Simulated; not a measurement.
# Charge state 0 of F_i (8-fold void) in LiF (Fm-3m), part 2 of 3

One charge state (0) of a self-interstitial in LiF (Fm-3m), run in a cell of 54 host atoms with 1 F put in.

Plane-wave PAW DFT, PBEsol and HSE06; relaxation and single points of a defect supercell.

So far: Set-up; Geometry, PBEsol.

### 3. Geometry, HSE06

Level of this step: plane-wave PAW DFT, HSE06; relaxation of all atoms of a supercell; PAW set soft_1.

A change of functional changes the forces, most of all where a carrier localises, so the structure is relaxed again under HSE06.

The sampling is now the zone centre alone.

File q0_M1.hrelax/input.yaml:

```yaml
crystal:
  checkpoint: "../q0_M1.relax.run"
  host: checkpoint
basis:
  ecutwfc: 420
  xc_grid: 2
hamiltonian:
  xc: hse06
  pseudopotentials: { kind: paw, paw: { folder: soft_1 } }
kpoints:
  mp_grid: { grid: [1, 1, 1] }
magnetization:
  spin_polarized: true
  initial_magnetization: 1
  spin_locking: { lock_magnetization: hard }
scf:
  occupations: { method: fixed }
  max_iter: 100
output:
  forces: true
  charged_corrections:
    epsilon: 2.09
    static_epsilon: 9.46
    defect_position: [0.083333, 0.75, 0.75]
relax:
  f_tol: 0.03
  max_steps: 40
  escape_saddle: false
checkpoint:
  read: "../q0_M1.relax.run"
  write: "../q0_M1.hrelax.run"
  compress: false
  write_wavefunctions: true
  write_every: 100000
```

Run with:

```bash
$ dft run input.yaml --threads 8 --pin off --max-ram 18841MiB --backend cpu --events-out ev --progress --plain --runs-dir out
```

Numbers of over 12 decimals in the logs are rounded to 6 here.

The log of the run:

```text
[...]
Warning: checkpoint.read: hamiltonian.xc differs: saved pbesol, current hse06; the SCF iterates under this deck's functional from the saved state
crystal.checkpoint: the structure is that of <dir>, a `relax` run, at its step 10: its result, under pbesol at a charge of 0 e; 55 atoms read, 0 with a starting moment; this deck's functional is hse06; crystal.structure_sha256 for this input is
exact exchange: scf.exx.singularity resolves to wigner_seitz, which cuts the screened interaction at the faces of the exchange supercell's Wigner-Seitz cell, so that each pair interacts once, at the shortest of its separations (the periodic images that this [...]
[...]
davidson cushion auto → on  (no smearing: the cushion is to keep the highest requested band from converging to the state above it; pin scf.eigensolver.cushion to override)
Crystal: 55 atoms, lattice volume = 434.138 Å³
Basis set: ecut = 420 eV, 8441 PW (Γ), exchange–correlation on 120×120×120 points (8 copies of the dense FFT grid, shifted against one another)
Bands: 194, of which v1, the nominal top of the filled ones, is band 139 counted from 1 (138 counted from 0)
Symmetry: 1 space group operations
[...]
k-points: 1
[...]
Starting moments: Σ|m| = 1 μB on 55 of 55 sites; this step starts from the density that it was given
[...]
iter 1 solved again at ethr=2.21e-4 eV; its pass at ethr=1.00e-1 eV (dr2=6.11e-1 eV) is discarded
[...]
SCF iter   9: F=-28239.490598 eV  HF=-28239.490598 eV  |F-HF|=1.17e-8  |Δ(HF+E_count)|=   2.00e-7  Δρ=1.97e-6 (↑1.74e-6 ↓1.97e-6)  dr2=1.08e-8  dr2_m=6.42e-9  M=1.000 μB ∫|m|=1.102 μB  ethr=4.41e-11  ⟨swp⟩=6.0  Hψ=1223  notcnv=0
SCF 1 converged in 9 iterations: F = -28239.490598 eV  dr2 = 1.08e-8
[...]
Exchange kernel: α = 0.2500, screened, ω = 0.2079 Å⁻¹, Wigner–Seitz truncation, v(0) = 756.1773 eV·Å³, q-mesh 1×1×1, nearest image of the exchange supercell L = 8.50 Å, pair-density grid 36×36×36, without the augmentation charges, whose exchange is taken in [...]
Frozen-core exchange: fock
[...]
SCF iter   8: F=-28237.667354 eV  HF=-28237.667355 eV  |F-HF|=9.10e-7  |Δ(HF+E_count)|=   6.91e-6  Δρ=1.22e-5 (↑1.12e-5 ↓1.22e-5)  dr2=1.16e-6  dr2_m=1.90e-7  M=1.000 μB ∫|m|=1.171 μB  ethr=1.22e-8  ⟨swp⟩=5.0  Hψ=1045  notcnv=0
SCF 2 stopped early in 8 iterations: F = -28237.667354 eV  dr2 = 1.16e-6
  Residual-converged pass: ⟨swp⟩=3.0  Hψ=849  notcnv=0  max |occ|·‖R‖ = 5.6e-6 eV (tolerance 6.7e-6 eV)  dr2=1.20e-6  dr2_m=1.90e-7  dr2_onsite=1.03e-7  max |Δocc| = 0.0e0
hybrid outer 1: dexx = +8.825e-2 eV, tail = 1.33e-4 eV
SCF iter   1: F=—  HF=-28237.668971 eV  |F-HF|=—  |Δ(HF+E_count)|=         —  Δρ=2.52e-5 (↑2.04e-5 ↓2.52e-5)  dr2=2.93e-6  dr2_m=3.18e-7  M=1.000 μB ∫|m|=1.171 μB  β_m=0.30  ethr=2.39e-7  ⟨swp⟩=3.0  Hψ=1003  notcnv=0
[...]
SCF iter   4: F=-28237.668973 eV  HF=-28237.668973 eV  |F-HF|=2.42e-8  |Δ(HF+E_count)|=   3.36e-7  Δρ=3.76e-6 (↑3.76e-6 ↓3.51e-6)  dr2=5.54e-8  dr2_m=8.02e-9  M=1.000 μB ∫|m|=1.171 μB  ethr=3.59e-10  ⟨swp⟩=4.0  Hψ=944  notcnv=0
SCF 3 converged in 4 iterations: F = -28237.668973 eV  dr2 = 5.54e-8
[...]
hybrid outer 2: dexx = +1.928e-6 eV, tail = 1.75e-7 eV, Δε = 1.79e-3 eV (about 7.04e-5 eV left of the loop's levels), ΔF = 1.09e-2 eV/Å (tail 1.29e-3)
WARN: the filled states extend beyond the cell (their overlap across the Brillouin zone is 0.353, against 0 in a metal and nearly 1 for localised states). With one k-point a hybrid's gap, moments and forces can then be wrong. [...]
this state was not tested for a lower state beside it, because the functional holds exact exchange (a hybrid, or Hartree-Fock), whose exchange loop this test does not read (fock_operator); [...]
relax step   1: F+E_penalty+E_count = -28237.66897289 eV  Δ(F+E_penalty+E_count) = +0.000e0 eV  max|allowed force component| = 4.413e-1 eV/Å  Δτ_max = 0.0000 Å  (21 SCF iters, accepted)
[...]
relax step   2: F+E_penalty+E_count = -28237.69392572 eV  Δ(F+E_penalty+E_count) = -2.495e-2 eV  max|allowed force component| = 2.692e-1 eV/Å  Δτ_max = 0.0218 Å  (12 SCF iters, dr2 threshold 1.22e-5 eV, accepted)
relax step   3: F+E_penalty+E_count = -28237.71578781 eV  Δ(F+E_penalty+E_count) = -2.186e-2 eV  max|allowed force component| = 1.619e-1 eV/Å  Δτ_max = 0.0405 Å  (12 SCF iters, dr2 threshold 4.53e-6 eV, accepted)
relax step   4: F+E_penalty+E_count = -28237.72189687 eV  Δ(F+E_penalty+E_count) = -6.109e-3 eV  max|allowed force component| = 1.322e-2 eV/Å  Δτ_max = 0.0612 Å  (13 SCF iters, dr2 threshold 9.49e-6 eV, accepted)
[...]
relax step   5: F+E_penalty+E_count = -28237.72189697 eV  Δ(F+E_penalty+E_count) = -1.022e-7 eV  max|allowed force component| = 1.345e-2 eV/Å  Δτ_max = 0.0000 Å  (4 SCF iters, accepted)
hybrid SCF converged: 2 outer / 4 inner (+0 warm-up), last move |dexx| = 7.87e-10 eV, tail = 7.90e-9 eV
Magnetization: 1.0000 μB (139.0000 up, 138.0000 down)
Absolute magnetization: 1.1563 μB (∫|ρ↑−ρ↓|, with the PAW one-centre terms)
[...]
Per-site moments (μB) at R_I (Å): [(1.275308686943888e-6, 0.803270), (-0.000172556, 0.803210), (1.2740273748884196e-6, 0.803210), [... 52 left out ...]
Free energy (F): -28237.721897 eV
[...]
Internal energy: -28237.721897 eV  (E = F + TS)
E sigma→0 (E₀):  -28237.721897 eV
Fermi energy:    0.678853 (↑ 0.678853, ↓ -0.237242) eV
[...]
--- Forces (eV/Å), atoms counted from 1 ---
  atom   1  Li    -0.00184937    -0.00339108     0.00337046
  atom   2  F      0.00131494     0.00208671     0.00225439
  [... 2 atoms left out ...]
  atom   5  Li     0.00063706    -0.00094427     0.00136619
  [... 6 atoms left out ...]
  atom  12  F      0.00204731    -0.00185296     0.00010167
  atom  13  Li     0.00274184     0.00792509    -0.00004077
  [... 2 atoms left out ...]
  atom  16  F      0.00307097    -0.00052648    -0.00318364
  atom  17  Li    -0.00822452    -0.00289753     0.00006432
  atom  18  F      0.00116757    -0.00278109    -0.00284693
  [... 16 atoms left out ...]
  atom  35  Li    -0.00061625     0.00050497     0.00010003
  [... 13 atoms left out ...]
  atom  49  Li     0.00084249    -0.00066870    -0.00122811
  [... 4 atoms left out ...]
  atom  54  F      0.00780787    -0.00559684    -0.00067834
  atom  55  F     -0.01250250     0.01344937     0.00016506
  max |Σ_I F_I| component: 9.57e-5 eV/Å
--- Band table (eV) ---
[...]
guard bands above this table: 18 of the run's 194 bands. The solve was not asked for them (output.publish_guard_bands: true or output.eigenvalues: true publishes all)
--- Relaxed structure (5 steps of the walk, 5 accepted, 0 SCFs on fresh bases) ---
  F+E_penalty+E_count = -28237.72189697 eV   max|allowed force component| = 1.345e-2 eV/Å
  atoms:
    - { symbol: Li, position: [0.009164, 0.000128, -0.002255] }
    - { symbol: F, position: [0.169955, 0.163273, 0.169732] }
    [... 2 atoms left out ...]
    - { symbol: Li, position: [-0.000418, -0.008610, 0.671512] }
    [... 6 atoms left out ...]
    - { symbol: F, position: [0.189799, 0.479238, 0.832473] }
    - { symbol: Li, position: [0.017724, 0.651328, 0.023442] }
    [... 2 atoms left out ...]
    - { symbol: F, position: [0.174678, 0.829419, 0.493172] }
    - { symbol: Li, position: [0.017731, 0.651326, 0.641488] }
    - { symbol: F, position: [0.174684, 0.829412, 0.836709] }
    [... 16 atoms left out ...]
    - { symbol: Li, position: [0.335659, 0.659716, 0.669304] }
    [... 13 atoms left out ...]
    - { symbol: Li, position: [0.677707, 0.669392, -0.006561] }
    [... 4 atoms left out ...]
    - { symbol: F, position: [0.719392, 0.949823, 0.832376] }
    - { symbol: F, position: [-0.066684, 0.735637, 0.832508] }
```

Elapsed: 2 min, on 8 threads of Arm Neoverse V2, shared host; peak memory 1.3 GiB; 14 min of CPU time.

Relaxation path:

| step | energy less that of the first step (eV) | largest force component (eV/Å) |
| --- | --- | --- |
| 1 | 0.0000 | 0.4413 |
| 2 | -0.0250 | 0.2692 |
| 3 | -0.0468 | 0.1619 |
| 4 | -0.0529 | 0.0132 |
| 5 | -0.0529 | 0.0134 |

The atoms that moved most (Å):

| atom | dx | dy | dz | length |
| --- | --- | --- | --- | --- |
| F54 | -0.072 | 0.072 | 0.003 | 0.101 |
| F24 | -0.047 | 0.047 | 0.000 | 0.067 |
| Li49 | -0.006 | 0.003 | -0.062 | 0.063 |
| Li5 | -0.002 | 0.005 | 0.060 | 0.061 |
| Li25 | -0.038 | -0.029 | 0.000 | 0.047 |
| Li29 | 0.028 | 0.038 | 0.001 | 0.047 |
| Li37 | 0.006 | -0.031 | -0.005 | 0.032 |
| Li41 | 0.031 | -0.006 | 0.001 | 0.032 |

The largest force component ends at 0.0134 eV/Å, within the tolerance of 0.03 eV/Å. The energy fell by 0.05 eV.

Neighbours of F55 at the end:

| atom | distance (Å) |
| --- | --- |
| Li17 | 1.774 |
| Li13 | 1.775 |
| F54 | 1.819 |
| Li49 | 2.095 |
| Li5 | 2.096 |
| F12 | 2.180 |
| F48 | 2.565 |
| F44 | 2.565 |
| F16 | 2.565 |
| F18 | 2.565 |

### 4. Single point

This run also reports how far each state near the gap is spread, and the spin density at the nuclei.

File q0_M1.hyb/input.yaml:

```yaml
crystal:
  checkpoint: "../q0_M1.hrelax.run"
  host: checkpoint
basis:
  ecutwfc: 420
  xc_grid: 2
hamiltonian:
  xc: hse06
  pseudopotentials: { kind: paw, paw: { folder: soft_1 } }
kpoints:
  mp_grid: { grid: [1, 1, 1] }
magnetization:
  spin_polarized: true
  initial_magnetization: 1
  spin_locking: { lock_magnetization: hard }
scf:
  occupations: { method: fermi_dirac, width: 0.01 }
  max_iter: 100
output:
  forces: true
  charged_corrections:
    epsilon: 2.09
    static_epsilon: 9.46
    defect_position: [0.083333, 0.75, 0.75]
  eigenvalues: true
  eigenstates: { localisation: true }
  populations: true
  efg: {}
  write_density: true
  write_potential: true
  volumetric_format: npy
checkpoint:
  read: "../q0_M1.hrelax.run"
  write: "../q0_M1.hyb.run"
  compress: false
  write_wavefunctions: false
  write_every: 100000
```

The log of the run:

```text
[...]
Warning: checkpoint.read: where the exact-exchange loop starts from the saved orbitals it accepts no state on its first cycle, because this run fills its levels by another recipe than the state's run did (scf.occupations, or the total moment that [...]
[...]
Crystal: 55 atoms, lattice volume = 434.138 Å³
Basis set: ecut = 420 eV, 8441 PW (Γ), exchange–correlation on 120×120×120 points (8 copies of the dense FFT grid, shifted against one another)
Bands: 194, of which v1, the nominal top of the filled ones, is band 139 counted from 1 (138 counted from 0)
Symmetry: 1 space group operations
[...]
k-points: 1
[...]
Stability of the state it starts from, as read at its close in the collinear treatment: not read, because the functional holds exact exchange (a hybrid, or Hartree-Fock), whose exchange loop this test does not read (fock_operator); its run was given moments
[...]
atom  49  Li V_zz =    +0.038715   η = 0.8335   by run symmetry: allowed
[...]
atom  54  F  V_zz =   +21.844185   η = 0.1038   by run symmetry: allowed
[...]
atom  55  F  V_zz =   +18.163975   η = 0.0645   by run symmetry: allowed
[...]
--- Band table (eV) ---
[...]
--- Löwdin populations: 55 sites ---
  site symbol       q [e]    m [muB]
     0     Li      2.2090    -0.0000
     1      F      7.7437    -0.0001
  [... 2 atoms left out ...]
     4     Li      2.2055    -0.0019
  [... 6 atoms left out ...]
    11      F      7.7016     0.0684
    12     Li      2.2068    -0.0015
  [... 2 atoms left out ...]
    15      F      7.7434     0.0000
    16     Li      2.2068    -0.0015
    17      F      7.7434     0.0000
  [... 16 atoms left out ...]
    34     Li      2.2087    -0.0007
  [... 13 atoms left out ...]
    48     Li      2.2055    -0.0019
  [... 4 atoms left out ...]
    53      F      7.4014     0.4639
    54      F      7.4510     0.4034
  spilling = 0.004727 (of n_electrons = 277.000000)
[key lines of the parts left out:]
Magnetization: 1.0000 μB (139.0000 up, 138.0000 down)
Free energy (F): -28237.721897 eV
Fermi energy:    2.583196 (↑ 5.962463, ↓ 2.125147) eV
```

The job ended after 34 s (8 threads; peak memory 1.3 GiB).

States next to the filling edge at the first k-point, on the run's own zero (eigenstates.tsv). The participation number counts the atoms that a state is spread over, of 55; bands count from 0.

| spin | band | energy (eV) | occupation | participation | largest share on | share |
| --- | --- | --- | --- | --- | --- | --- |
| down | 132 | -0.543 | 1.00 | 13.5 | F2 | 0.08 |
| down | 133 | -0.516 | 1.00 | 20.1 | F54 | 0.09 |
| down | 134 | -0.445 | 1.00 | 23.6 | F24 | 0.06 |
| down | 135 | -0.398 | 1.00 | 24.2 | F24 | 0.07 |
| down | 136 | -0.360 | 1.00 | 6.7 | F12 | 0.34 |
| down | 137 | -0.237 | 1.00 | 4.7 | F24 | 0.43 |
| down | 138 | 4.487 | 0.00 | 2.9 | F54 | 0.43 |
| down | 139 | 11.253 | 0.00 | 52.9 | Li39 | 0.02 |
| down | 140 | 12.660 | 0.00 | 42.1 | Li39 | 0.04 |
| down | 141 | 12.734 | 0.00 | 40.0 | F4 | 0.05 |
| down | 142 | 12.791 | 0.00 | 41.3 | F52 | 0.05 |
| up | 133 | -0.555 | 1.00 | 13.1 | F34 | 0.11 |
| up | 134 | -0.542 | 1.00 | 13.5 | F6 | 0.08 |
| up | 135 | -0.508 | 1.00 | 24.6 | F28 | 0.06 |
| up | 136 | -0.458 | 1.00 | 24.8 | F2 | 0.06 |
| up | 137 | -0.424 | 1.00 | 26.3 | F24 | 0.06 |
| up | 138 | 0.679 | 1.00 | 4.2 | F24 | 0.28 |
| up | 139 | 11.246 | 0.00 | 52.9 | Li39 | 0.02 |
| up | 140 | 12.658 | 0.00 | 42.2 | Li39 | 0.04 |
| up | 141 | 12.732 | 0.00 | 40.0 | F4 | 0.05 |
| up | 142 | 12.750 | 0.00 | 41.8 | F52 | 0.05 |
| up | 143 | 12.788 | 0.00 | 41.9 | F20 | 0.05 |

Under HSE06 at the zone centre alone, the highest filled state is spin up, spread over 4 of 55 atoms, and the lowest empty one, 3.81 eV above it, is spin down, spread over 3 of 55 atoms.

Löwdin populations of the atoms near the centre, and their excess over far atoms of the same element, which can also hold differences between inequivalent host sites (the log counts sites from 0):

| atom | distance from the centre (Å) | electrons | excess |
| --- | --- | --- | --- |
| F55 | 1.14 | 7.451 | -0.288 |
| Li5 | 1.68 | 2.206 | -0.002 |
| Li35 | 1.75 | 2.209 | 0.001 |
| F16 | 1.78 | 7.743 | 0.005 |
| F18 | 1.79 | 7.743 | 0.005 |
| F12 | 1.88 | 7.702 | -0.037 |
| Li17 | 1.90 | 2.207 | -0.001 |
| Li13 | 1.91 | 2.207 | -0.001 |

The largest moments in the atoms' spheres: F54 0.45, F55 0.39, F24 0.10, F12 0.07, Li5 0.00, Li49 0.00 μB.

Contact couplings A = (2/3) μ0 ge μB gN μN ρs / (2S h), for each element's most abundant magnetic isotope:

| atom | isotope | distance from the centre (Å) | contact spin density (e/Å³) | A (MHz) |
| --- | --- | --- | --- | --- |
| F55 | 19F | 1.14 | 0.800 | 499.0 |
| F54 | 19F | 2.59 | 0.659 | 410.6 |
| F24 | 19F | 4.12 | 0.245 | 152.7 |
| F12 | 19F | 1.88 | 0.128 | 79.9 |
| F42 | 19F | 3.34 | -0.00988 | -6.2 |
| F40 | 19F | 3.34 | -0.00988 | -6.2 |
| F36 | 19F | 4.34 | -0.00987 | -6.2 |
| F32 | 19F | 4.34 | -0.00986 | -6.1 |
| F18 | 19F | 1.79 | -0.00758 | -4.7 |
| F48 | 19F | 3.34 | -0.00758 | -4.7 |

Spin density in the ac plane at fractional y = 0.750, through the centre, with atoms of F within 0.45 Å of it.

Ten even steps from '0' (-0.06 × 1e-1 e/Å³) to '9' (9.29 × 1e-1 e/Å³), each cell a mean:
```
000000000000000000000000
000000000000000000000000
000000000000000000001410
000000000000000000001991
000000000000000000000351
000000000000000000000000
000000000000000000000000
000000000000000000000000
000000000000000000000000
000000000000000000000000
000000000000000000000000
000000000000000000000000
000000000000000000000000
000000000000000000000000
000000000000000000000000
000000000000000000000000
000000000000000000000000
000000000000000000000000
000000000000000000000000
000000000000000000000000
000000000000000000000000
000000000000000000000000
000000000000000000000000
000000000000000000000000
```
Columns run along a (8.5 Å), rows up along c (8.5 Å). Atoms in or near the plane, at fractional coordinates: F at (0.93, 0.83).

Electrostatic potential energy in the ac plane at fractional y = 0.750, through the centre, with atoms of F within 0.45 Å of it. With pseudopotentials it is smooth inside the atoms' cores, unlike the true potential.

Ten even steps from '_' (-18 eV) to '@' (8 eV), each cell a mean:
```
**%%@@@@@@@@**----##@@@@@@@@**----**@@@@@@@@%%**
%%%%@@%%**%%%%**++##%%%%%%@@%%**==**%%@@%%++##%%
@@@@@@**..::%%%%%%%%%%**::==@@%%####%%@@--____==
**@@@@%%--__**@@@@@@@@##::..##@@@@@@@@@@==______
::@@@@@@%%**##@@@@@@@@@@##++##@@@@@@@@@@%%..____
==@@@@@@@@@@@@@@@@@@@@@@@@@@@@@@@@@@@@@@@@##::__
%%@@@@@@@@%%%%%%@@@@@@@@@@%%%%%%@@@@@@@@@@@@%%##
%%@@@@@@@@%%**++##@@@@@@@@%%**++##@@@@@@@@@@%%%%
##%%@@@@@@%%**==++%%@@@@@@%%**==++%%@@@@@@@@##**
**%%@@@@%%@@%%****%%@@%%##@@%%****%%@@%%##%%%%**
##%%%%**..--%%%%%%%%@@**..--%%%%%%%%@@**..--%%%%
%%%%@@%%::__**@@@@@@@@%%--__**@@@@@@@@%%::__**@@
@@@@@@@@##==**@@@@@@@@@@%%++##@@@@@@@@@@##++##@@
@@@@@@@@@@%%%%@@@@@@@@@@@@@@@@@@@@@@@@@@@@%%%%@@
@@@@@@@@@@%%%%%%@@@@@@@@@@%%%%%%@@@@@@@@@@%%%%%%
##%%@@@@@@%%**++**%%@@@@@@%%**++##@@@@@@@@%%**++
++##@@@@@@@@**--==##@@@@@@@@##==++%%@@@@@@%%**==
++##@@%%##%%%%**==##%%##**%%%%****%%@@%%##%%%%**
%%%%@@**..--%%%%##%%%%**..--%%%%%%%%@@**..--%%%%
@@@@@@%%--__**@@@@@@@@%%--..##@@@@@@@@%%::__**@@
@@@@@@@@%%++##@@@@@@@@@@%%##%%@@@@@@@@@@%%++##@@
@@@@@@@@@@@@@@@@@@@@@@@@@@@@@@@@@@@@@@@@@@@@%%@@
%%@@@@@@@@%%%%%%%%@@@@@@@@%%%%%%%%@@@@@@@@@@%%##
**%%@@@@@@%%**==**%%@@@@@@%%**==**%%@@@@@@@@##**
```
Columns run along a (8.5 Å; values clipped at the 3rd and 97th percentile), rows up along c (8.5 Å). Atoms in or near the plane, at fractional coordinates: F at (0.93, 0.83).

(Continued in part 3 of 3.)

[Logs are printed without paths, hosts, clocks, repeated set-up lines and the standing remarks that a program may print on its own settings, such as how far it seeks lower states.]

[Hosts, paths, dates, database ids (printed as entryN), source tags and the programs' standing remarks are cut or masked in the printed files.]

[A defect's name tells the site on which it was built; relaxed atoms can leave that site.]

[For some hosts the program warned that the k-mesh of the response run may be too coarse for force constants and the static dielectric constant; such warnings are not shown here.]
